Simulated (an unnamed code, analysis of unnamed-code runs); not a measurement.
**CsCaBr3 (Pm-3m), nudged elastic band: V_Br hop (4.0 Å) (q = +1)**

Aim: the barrier of one jump in CsCaBr3 (Pm-3m) at charge +1: V_Br hop (4.0 Å). The model is a cell of 40 host atoms with 1 Br taken out; Br is the atom that moves.

Main program and level: unnamed code; plane-wave PAW DFT, PBEsol; nudged elastic band between two relaxed defect structures at fixed charge in a uniform background.

## 1. The starting structure

The cell holds 39 atoms: 8 Cs, 8 Ca and 23 Br. Cell: a = 11.275 Å, b = 11.275 Å, c = 11.275 Å, α = 90.0°, β = 90.0°, γ = 90.0°. It derives from CsCaBr3 (space group Pm-3m). Nearest the centre at fractional (0.125, 0.375, 0.250): Ca2 at 1.99 Å, Br4 at 1.99 Å, Br5 at 3.45 Å, Br10 at 3.45 Å, Cs11 at 3.45 Å, Cs15 at 3.45 Å, Ca12 at 4.46 Å, Br3 at 4.46 Å. The cell carries charge +1.

The cell's shortest repeat is 11.3 Å.

## 2. Relaxation of the start point, charge +1

The ends come first: from an unrelaxed start the top is counted from too high an energy, and the barrier comes out too low. Small random displacements break the symmetry of the ideal sites, so that the defect can distort if it gains by it. The charge of +1 is set by the electron count, and a uniform background keeps the cell neutral.

The input, qp1_c40k1s.start/input.yaml:

```yaml
crystal:
  lattice:
    - [11.27549481, 0.0, 0.0]
    - [0.0, 11.27549481, 0.0]
    - [0.0, 0.0, 11.27549481]
  atoms:
    - { symbol: Cs, position: [0.0, 0.0, 0.0] }
    - { symbol: Ca, position: [0.25, 0.25, 0.25] }
    - { symbol: Br, position: [0.25, 0.0, 0.25] }
    - { symbol: Br, position: [0.0, 0.25, 0.25] }
    - { symbol: Br, position: [0.25, 0.25, 0.0] }
    - { symbol: Cs, position: [0.0, 0.0, 0.5] }
    - { symbol: Ca, position: [0.25, 0.25, 0.75] }
    - { symbol: Br, position: [0.25, 0.0, 0.75] }
    - { symbol: Br, position: [0.0, 0.25, 0.75] }
    - { symbol: Br, position: [0.25, 0.25, 0.5] }
    - { symbol: Cs, position: [0.0, 0.5, 0.0] }
    - { symbol: Ca, position: [0.25, 0.75, 0.25] }
    - { symbol: Br, position: [0.0, 0.75, 0.25] }
    - { symbol: Br, position: [0.25, 0.75, 0.0] }
    - { symbol: Cs, position: [0.0, 0.5, 0.5] }
    - { symbol: Ca, position: [0.25, 0.75, 0.75] }
    - { symbol: Br, position: [0.25, 0.5, 0.75] }
    - { symbol: Br, position: [0.0, 0.75, 0.75] }
    - { symbol: Br, position: [0.25, 0.75, 0.5] }
    - { symbol: Cs, position: [0.5, 0.0, 0.0] }
    - { symbol: Ca, position: [0.75, 0.25, 0.25] }
    - { symbol: Br, position: [0.75, 0.0, 0.25] }
    - { symbol: Br, position: [0.5, 0.25, 0.25] }
    - { symbol: Br, position: [0.75, 0.25, 0.0] }
    - { symbol: Cs, position: [0.5, 0.0, 0.5] }
    - { symbol: Ca, position: [0.75, 0.25, 0.75] }
    - { symbol: Br, position: [0.75, 0.0, 0.75] }
    - { symbol: Br, position: [0.5, 0.25, 0.75] }
    - { symbol: Br, position: [0.75, 0.25, 0.5] }
    - { symbol: Cs, position: [0.5, 0.5, 0.0] }
    - { symbol: Ca, position: [0.75, 0.75, 0.25] }
    - { symbol: Br, position: [0.75, 0.5, 0.25] }
    - { symbol: Br, position: [0.5, 0.75, 0.25] }
    - { symbol: Br, position: [0.75, 0.75, 0.0] }
    - { symbol: Cs, position: [0.5, 0.5, 0.5] }
    - { symbol: Ca, position: [0.75, 0.75, 0.75] }
    - { symbol: Br, position: [0.75, 0.5, 0.75] }
    - { symbol: Br, position: [0.5, 0.75, 0.75] }
    - { symbol: Br, position: [0.75, 0.75, 0.5] }
total_charge: 1
basis:
  ecutwfc: 420
  xc_grid: 2
hamiltonian:
  xc: pbesol
kpoints:
  mp_grid: { grid: [1, 1, 1], shift: [0.25, 0.25, 0.25] }
scf:
  occupations: { method: fixed }
  max_iter: 120
output:
  forces: true
relax:
  f_tol: 0.02
  max_steps: 70
  random_displacement: { amplitude: 0.03, seed: 8095 }
```

On the command line:

```sh
$ dft run input.yaml --threads 8 --pin off --max-ram 14131MiB --backend cpu --events-out ev --progress --plain --runs-dir out
```

Numbers of over 12 decimals in the logs are rounded to 6 here.

Log:

```text
[... repeated set-up lines and file paths are left out, and long positions are rounded to six places ...]
The last accepted step is kept in <dir> (removed where the run ends without a failure and the disk answers)
Engine: dft, aarch64-unknown-linux-gnu
Pseudopotentials: kind: paw
Pseudopotential: Cs, paw, valence charge 9, recommended cutoff 420 eV (normal), Cs.paw
Pseudopotential: Ca, paw, valence charge 10, recommended cutoff 420 eV (normal), Ca.paw
Pseudopotential: Br, paw, valence charge 7, recommended cutoff 420 eV (normal), Br.paw
Functional definition: PBEsol
  exchange = pbesol_x
  correlation = pbesol_c
Crystal: 39 atoms, lattice volume = 1433.530 Å³
Basis set: ecut = 420 eV, 28113 PW (Γ), exchange–correlation on 160×160×160 points (8 copies of the dense FFT grid, shifted against one another)
Bands: 195, of which v1, the nominal top of the filled ones, is band 156 counted from 1 (155 counted from 0)
Symmetry: 1 space group operations
k-points: 1
Non-local potential: Cs, projectors of the file, l = 0: 3, l = 1: 2, l = 2: 2, l = 3: 2
Non-local potential: Ca, projectors of the file, l = 0: 3, l = 1: 2, l = 2: 2
Non-local potential: Br, projectors of the file, l = 0: 2, l = 1: 2, l = 2: 2
PAW form: soft (Blöchl's): semilocal exchange-correlation on the pseudo side does not see the compensation charge
PAW frozen core: Cs, regenerated for the run's functional, and the local potential with it (the file was generated under x = pbe(κ = 0.804, μ = 0.219515), c = pbe(β = 0.066725))
PAW frozen core: Ca, regenerated for the run's functional, and the local potential with it (the file was generated under x = pbe(κ = 0.804, μ = 0.219515), c = pbe(β = 0.066725))
PAW frozen core: Br, regenerated for the run's functional, and the local potential with it (the file was generated under x = pbe(κ = 0.804, μ = 0.219515), c = pbe(β = 0.066725))
PAW one-centre angular grid: Cs, 194 points (default); XC on 64 Gauss nodes
PAW one-centre angular grid: Ca, 110 points (default); XC on 64 Gauss nodes
PAW one-centre angular grid: Br, 110 points (default); XC on 64 Gauss nodes
Initial density: superposition of atomic densities (neutral atoms scaled as one to the charged cell's electrons: chi_scale 0, normalization atom), corrected by the library's trained network
Initial wavefunctions: pseudopotential atomic-orbital guess
Functional: x = pbesol(κ = 0.804, μ = 0.123457), c = pbesol(β = 0.046)
SCF iter   1: F=—  HF=-122056.154078 eV  |F-HF|=—  |Δ(HF+E_count)|=         —  Δρ=2.05e-3  dr2=1.70e-1  ethr=1.77e-3  ⟨swp⟩=17.0  Hψ=1290  notcnv=0  defer=36
preconditioner: auto → Resta (q_TF=auto, 2.116 Å⁻¹)  ε∞=2.9  [insulator: Δε(μ)=3.265 eV  Ē_g=10.969 eV  n_scr=250 (ndim 8)  ℏωp=14.9 eV  f_vac=0.040  ε∞_Penn≈2.9]
SCF iter   2: F=—  HF=-122056.114184 eV  |F-HF|=—  |Δ(HF+E_count)|=   3.99e-2  Δρ=1.07e-3  dr2=5.52e-2  ethr=5.46e-5  ⟨swp⟩=6.0  Hψ=367  notcnv=0  defer=37
SCF iter   3: F=—  HF=-122056.113664 eV  |F-HF|=—  |Δ(HF+E_count)|=   5.20e-4  Δρ=3.18e-4  dr2=5.23e-3  ethr=1.77e-5  ⟨swp⟩=5.0  Hψ=324  notcnv=0  defer=37
SCF iter   4: F=—  HF=-122056.117092 eV  |F-HF|=—  |Δ(HF+E_count)|=   3.43e-3  Δρ=1.30e-4  dr2=7.46e-4  ethr=1.68e-6  ⟨swp⟩=6.0  Hψ=352  notcnv=0  defer=37
SCF iter   5: F=—  HF=-122056.119048 eV  |F-HF|=—  |Δ(HF+E_count)|=   1.96e-3  Δρ=4.38e-5  dr2=9.86e-5  ethr=2.39e-7  ⟨swp⟩=6.0  Hψ=326  notcnv=0  defer=37
SCF iter   6: F=—  HF=-122056.119354 eV  |F-HF|=—  |Δ(HF+E_count)|=   3.06e-4  Δρ=1.30e-5  dr2=3.48e-6  ethr=3.21e-9  ⟨swp⟩=4.0  Hψ=901  notcnv=0
SCF iter   7: F=-122056.119370 eV  HF=-122056.119369 eV  |F-HF|=9.06e-7  |Δ(HF+E_count)|=   1.52e-5  Δρ=3.42e-6  dr2=2.63e-7  ethr=1.12e-9  ⟨swp⟩=2.0  Hψ=602  notcnv=0
SCF 1 converged in 7 iterations: F = -122056.119370 eV  dr2 = 2.63e-7
  greatest PAW one-centre occupation: 0.995 electrons in one spin orbital (limit 2), on the Ca atom at site 15 (counted from 0), in its partial waves of l = 0
relax step   1: F+E_penalty+E_count = -122056.11937014 eV  Δ(F+E_penalty+E_count) = +0.000e0 eV  max|allowed force component| = 7.810e-1 eV/Å  Δτ_max = 0.0000 Å  (7 SCF iters, dr2 threshold 1.00e-5 eV, accepted)
[... the SCF cycles and remarks between the steps are left out from here to the last step ...]
relax step   2: F+E_penalty+E_count = -122056.58290608 eV  Δ(F+E_penalty+E_count) = -4.635e-1 eV  max|allowed force component| = 1.044e-1 eV/Å  Δτ_max = 0.1533 Å  (6 SCF iters, dr2 threshold 3.81e-5 eV, accepted)
relax step   3: F+E_penalty+E_count = -122056.68267841 eV  Δ(F+E_penalty+E_count) = -9.977e-2 eV  max|allowed force component| = 4.886e-2 eV/Å  Δτ_max = 0.2000 Å  (7 SCF iters, dr2 threshold 6.81e-7 eV, accepted)
relax step   4: F+E_penalty+E_count = -122056.69269773 eV  Δ(F+E_penalty+E_count) = -1.002e-2 eV  max|allowed force component| = 4.330e-2 eV/Å  Δτ_max = 0.1321 Å  (6 SCF iters, accepted)
relax step   5: F+E_penalty+E_count = -122056.71453173 eV  Δ(F+E_penalty+E_count) = -2.183e-2 eV  max|allowed force component| = 3.161e-2 eV/Å  Δτ_max = 0.2000 Å  (6 SCF iters, dr2 threshold 4.11e-7 eV, accepted)
relax step   6: F+E_penalty+E_count = -122056.73859331 eV  Δ(F+E_penalty+E_count) = -2.406e-2 eV  max|allowed force component| = 7.028e-2 eV/Å  Δτ_max = 0.1979 Å  (6 SCF iters, dr2 threshold 5.32e-7 eV, accepted)
relax step   7: F+E_penalty+E_count = -122056.77180791 eV  Δ(F+E_penalty+E_count) = -3.321e-2 eV  max|allowed force component| = 1.170e-1 eV/Å  Δτ_max = 0.1994 Å  (6 SCF iters, dr2 threshold 2.63e-6 eV, accepted)
relax step   8: F+E_penalty+E_count = -122056.78408777 eV  Δ(F+E_penalty+E_count) = -1.228e-2 eV  max|allowed force component| = 1.072e-1 eV/Å  Δτ_max = 0.1701 Å  (5 SCF iters, dr2 threshold 1.37e-5 eV, accepted)
relax step   9: F+E_penalty+E_count = -122056.79367256 eV  Δ(F+E_penalty+E_count) = -9.585e-3 eV  max|allowed force component| = 5.761e-2 eV/Å  Δτ_max = 0.0697 Å  (5 SCF iters, dr2 threshold 9.67e-6 eV, accepted)
relax step  10: F+E_penalty+E_count = -122056.79625972 eV  Δ(F+E_penalty+E_count) = -2.587e-3 eV  max|allowed force component| = 1.047e-2 eV/Å  Δτ_max = 0.0188 Å  (5 SCF iters, dr2 threshold 9.58e-7 eV, accepted)
iter 1 solved again at ethr=6.65e-11 eV; its pass at ethr=3.10e-3 eV (dr2=2.07e-7 eV) is discarded
SCF iter   1: F=—  HF=-122056.796041 eV  |F-HF|=—  |Δ(HF+E_count)|=         —  Δρ=3.26e-6  dr2=2.10e-7  ethr=6.65e-11  ⟨swp⟩=2.0  Hψ=425  notcnv=0  defer=33
SCF iter   2: F=—  HF=-122056.796260 eV  |F-HF|=—  |Δ(HF+E_count)|=   2.18e-4  Δρ=1.84e-6  dr2=9.43e-8  ethr=3.21e-11  ⟨swp⟩=3.0  Hψ=735  notcnv=0
SCF iter   3: F=-122056.796260 eV  HF=-122056.796260 eV  |F-HF|=4.71e-8  |Δ(HF+E_count)|=   2.39e-7  Δρ=7.68e-7  dr2=1.82e-8  ethr=3.02e-11  ⟨swp⟩=2.0  Hψ=607  notcnv=0
SCF 11 converged in 3 iterations: F = -122056.796260 eV  dr2 = 1.82e-8
relax step  11: F+E_penalty+E_count = -122056.79625979 eV  Δ(F+E_penalty+E_count) = -7.478e-8 eV  max|allowed force component| = 1.049e-2 eV/Å  Δτ_max = 0.0000 Å  (3 SCF iters, accepted)
SCF converged after 3 iterations
Free energy (F): -122056.796260 eV
Harris-Foulkes:  -122056.796260 eV  (|F-HF|=4.71e-8)
Internal energy: -122056.796260 eV  (E = F + TS)
E sigma→0 (E₀):  -122056.796260 eV
Fermi energy:    2.162682 eV
--- Per-component energies (eV) ---
  E_band       = -2226.585112
  E_kinetic    = 6436.558185
  E_local      = -15302.121153  (includes V_loc(G=0)·N_el)
  E_nonlocal   = 2387.001057
  E_hartree    = 4991.313269
  E_xc         = -8493.121681
  E_vxc        = -4771.907436  (∫ρ·V_xc dr)
  E_paw        = -97225.831797  (= ΣΔE_a)
  E_vpaw       = -958.741430  (= ΣTr[D̂ρ^β])
  E_aug_tail   = -0.000064  (compensation charges beyond the density's cutoff)
  E_ewald      = -14854.819927
  E_core_change = 4.225853  (= ΣΔE_core)
  E_smearing   = -0.000000  (= −TS)
  E_closure    = 0.000000  (closes the sum)
  E_deformation_potential = 10.315441  (in the stress; not in F)
  Σ components = -122056.796260   (vs F -122056.796260, Δ=0.00e0)
--- Forces (eV/Å), atoms counted from 1 ---
  atom   1  Cs     0.00102180     0.00335862    -0.00187446
  atom   2  Ca    -0.00707144     0.00296548     0.00013847
  atom   3  Br     0.00034300    -0.00392450    -0.00018934
  atom   4  Br     0.00301788    -0.00085701     0.00094331
  atom   5  Br     0.00091297     0.00081334     0.00286788
  atom   6  Cs    -0.00118998    -0.00094900     0.00143166
  atom   7  Ca    -0.00124754     0.00007335     0.00480988
  atom   8  Br     0.00034063    -0.00240519    -0.00059709
  atom   9  Br     0.00527916    -0.00025548    -0.00089417
  atom  10  Br     0.00209921    -0.00074344    -0.00616882
  atom  11  Cs    -0.00218018    -0.00530677    -0.00285377
  atom  12  Ca    -0.00483466     0.00211947     0.00402252
  atom  13  Br     0.00531102     0.00095693    -0.00165822
  atom  14  Br     0.00039239    -0.00030786     0.00505986
  atom  15  Cs    -0.00268989     0.00168673     0.00183379
  atom  16  Ca    -0.00129365     0.00267001     0.00340122
  atom  17  Br     0.00088835     0.00018370    -0.00089972
  atom  18  Br     0.00540533     0.00043979     0.00090642
  atom  19  Br     0.00134741     0.00087115    -0.00899786
  atom  20  Cs     0.00155451     0.00064815    -0.00347310
  atom  21  Ca     0.01048846     0.00604344    -0.00037277
  atom  22  Br    -0.00185050    -0.00120946     0.00069837
  atom  23  Br    -0.00575895     0.00046204     0.00042574
  atom  24  Br    -0.00050681    -0.00116339     0.00587580
  atom  25  Cs     0.00205475     0.00128601     0.00361864
  atom  26  Ca    -0.00103939     0.00097585     0.00101234
  atom  27  Br     0.00003290    -0.00139348    -0.00078249
  atom  28  Br    -0.00649939     0.00136090    -0.00129130
  atom  29  Br    -0.00220603     0.00020214    -0.00567685
  atom  30  Cs     0.00464193    -0.00150334    -0.00541889
  atom  31  Ca     0.00780016    -0.00504612     0.00145566
  atom  32  Br    -0.00150800     0.00088560     0.00026188
  atom  33  Br    -0.00858792    -0.00132426     0.00050621
  atom  34  Br    -0.00023357     0.00082279     0.00544343
  atom  35  Cs     0.00611095    -0.00060111     0.00456760
  atom  36  Ca    -0.00066023    -0.00085814    -0.00056243
  atom  37  Br    -0.00101955     0.00027349    -0.00039114
  atom  38  Br    -0.00728996    -0.00091565    -0.00060971
  atom  39  Br    -0.00143369    -0.00030400    -0.00657328
  max |Σ_I F_I| component: 5.85e-5 eV/Å
--- Relaxed structure (11 steps of the walk, 11 accepted, 0 SCFs on fresh bases) ---
  F+E_penalty+E_count = -122056.79625979 eV   max|allowed force component| = 1.049e-2 eV/Å
  atoms:
    - { symbol: Cs, position: [-0.020393, -0.000571, -0.023306] }
    - { symbol: Ca, position: [0.245769, 0.232844, 0.247343] }
    - { symbol: Br, position: [0.181412, -0.000169, 0.220278] }
    - { symbol: Br, position: [0.005639, 0.307880, 0.254517] }
    - { symbol: Br, position: [0.255698, 0.299212, 0.006612] }
    - { symbol: Cs, position: [-0.001872, -0.000200, 0.509840] }
    - { symbol: Ca, position: [0.252744, 0.251196, 0.754099] }
    - { symbol: Br, position: [0.256248, 3.376518458773054e-5, 0.784559] }
    - { symbol: Br, position: [0.002524, 0.244790, 0.750548] }
    - { symbol: Br, position: [0.253253, 0.235131, 0.497393] }
    - { symbol: Cs, position: [-0.008350, 0.500131, -0.012931] }
    - { symbol: Ca, position: [0.245913, 0.766884, 0.247249] }
    - { symbol: Br, position: [0.005720, 0.692145, 0.256151] }
    - { symbol: Br, position: [0.253780, 0.701530, 0.006163] }
    - { symbol: Cs, position: [-0.011800, 0.499079, 0.518008] }
    - { symbol: Ca, position: [0.252785, 0.748763, 0.753755] }
    - { symbol: Br, position: [0.249153, 0.499939, 0.719751] }
    - { symbol: Br, position: [0.002588, 0.755145, 0.748682] }
    - { symbol: Br, position: [0.255821, 0.765149, 0.497263] }
    - { symbol: Cs, position: [0.517439, 7.186674071507604e-6, -0.005576] }
    - { symbol: Ca, position: [0.753371, 0.251667, 0.250715] }
    - { symbol: Br, position: [0.790453, -0.000229, 0.250966] }
    - { symbol: Br, position: [0.496689, 0.216965, 0.249144] }
    - { symbol: Br, position: [0.753453, 0.248217, 0.000383] }
    - { symbol: Cs, position: [0.509682, -0.000182, 0.507979] }
    - { symbol: Ca, position: [0.752394, 0.249298, 0.750143] }
    - { symbol: Br, position: [0.746046, -0.000127, 0.745905] }
    - { symbol: Br, position: [0.502641, 0.252620, 0.752103] }
    - { symbol: Br, position: [0.751957, 0.251005, 0.500536] }
    - { symbol: Cs, position: [0.515770, 0.500729, -0.017494] }
    - { symbol: Ca, position: [0.753518, 0.747800, 0.250702] }
    - { symbol: Br, position: [0.703676, 0.499713, 0.249940] }
    - { symbol: Br, position: [0.496917, 0.782541, 0.247072] }
    - { symbol: Br, position: [0.755747, 0.751234, 0.000309] }
    - { symbol: Cs, position: [0.516690, 0.499932, 0.521636] }
    - { symbol: Ca, position: [0.752463, 0.750478, 0.749992] }
    - { symbol: Br, position: [0.754979, 0.499902, 0.751694] }
    - { symbol: Br, position: [0.502719, 0.747288, 0.753390] }
    - { symbol: Br, position: [0.749381, 0.748580, 0.500454] }
```

Run time: 97 s. Hardware: 8 threads of Arm Neoverse N1, shared host; peak memory 1.7 GiB.

The steps of the relaxation:

```tsv
step	energy less that of the first step (eV)	largest force component (eV/Å)
1	0.0000	0.7810
2	-0.4635	0.1044
3	-0.5633	0.0489
4	-0.5733	0.0433
5	-0.5952	0.0316
6	-0.6192	0.0703
7	-0.6524	0.1170
8	-0.6647	0.1072
9	-0.6743	0.0576
10	-0.6769	0.0105
11	-0.6769	0.0105
```

The atoms that moved most (Å, from the sites as typed, ahead of the random displacement):

```tsv
atom	dx	dy	dz	length
Br3	-0.774	-0.001	-0.334	0.843
Br4	0.063	0.654	0.052	0.659
Br13	0.064	-0.651	0.071	0.658
Br5	0.063	0.556	0.076	0.565
Br14	0.042	-0.545	0.071	0.552
Br32	-0.523	-0.002	0.000	0.523
Br22	0.455	-0.002	0.012	0.456
Br8	0.070	0.001	0.391	0.397
```

The relaxed structure:

```xyz
39
Lattice="11.2755 0.0000 0.0000 0.0000 11.2755 0.0000 0.0000 0.0000 11.2755" Properties=species:S:1:pos:R:3 pbc="T T T"
Cs   -0.2299   -0.0064   -0.2628
Ca    2.7712    2.6254    2.7889
Br    2.0455   -0.0019    2.4837
Br    0.0636    3.4715    2.8698
Br    2.8831    3.3738    0.0746
Cs   -0.0211   -0.0023    5.7487
Ca    2.8498    2.8324    8.5028
Br    2.8893    0.0004    8.8463
Br    0.0285    2.7601    8.4628
Br    2.8556    2.6512    5.6084
Cs   -0.0941    5.6392   -0.1458
Ca    2.7728    8.6470    2.7879
Br    0.0645    7.8043    2.8882
Br    2.8615    7.9101    0.0695
Cs   -0.1331    5.6274    5.8408
Ca    2.8503    8.4427    8.4990
Br    2.8093    5.6371    8.1156
Br    0.0292    8.5146    8.4418
Br    2.8845    8.6274    5.6069
Cs    5.8344    0.0001   -0.0629
Ca    8.4946    2.8377    2.8269
Br    8.9128   -0.0026    2.8298
Br    5.6004    2.4464    2.8092
Br    8.4956    2.7988    0.0043
Cs    5.7469   -0.0021    5.7277
Ca    8.4836    2.8110    8.4582
Br    8.4120   -0.0014    8.4104
Br    5.6675    2.8484    8.4803
Br    8.4787    2.8302    5.6438
Cs    5.8156    5.6460   -0.1973
Ca    8.4963    8.4318    2.8268
Br    7.9343    5.6345    2.8182
Br    5.6030    8.8235    2.7859
Br    8.5214    8.4705    0.0035
Cs    5.8259    5.6370    5.8817
Ca    8.4844    8.4620    8.4565
Br    8.5128    5.6366    8.4757
Br    5.6684    8.4260    8.4948
Br    8.4496    8.4406    5.6429
```

Neighbours of Br4 at the end:

```tsv
atom	distance (Å)
Ca2	2.838
Ca21	2.915
Cs15	3.676
Cs11	3.717
Br5	3.971
Br10	3.996
Br3	4.018
Br32	4.034
Br29	4.036
Br24	4.093
```

This step gave:

```
free energy                                                                                       : -122056.7963 eV
r.m.s. move of the farther half of the atoms                                                      : 0.1839 Å
largest move from the ideal geometry of this structure, a common shift of the far atoms taken out : 0.8996 Å
```

The relaxation gained 0.677 eV and ended with a largest force component of 0.010 eV/Å.

[end of part 1 of 4]

[Logs are printed without paths, hosts, clocks, repeated set-up lines and the standing remarks that a program may print on its own settings, such as how far it seeks lower states.]

[Hosts, paths, dates, database ids (printed as entryN), source tags and the programs' standing remarks are cut or masked in the printed files.]
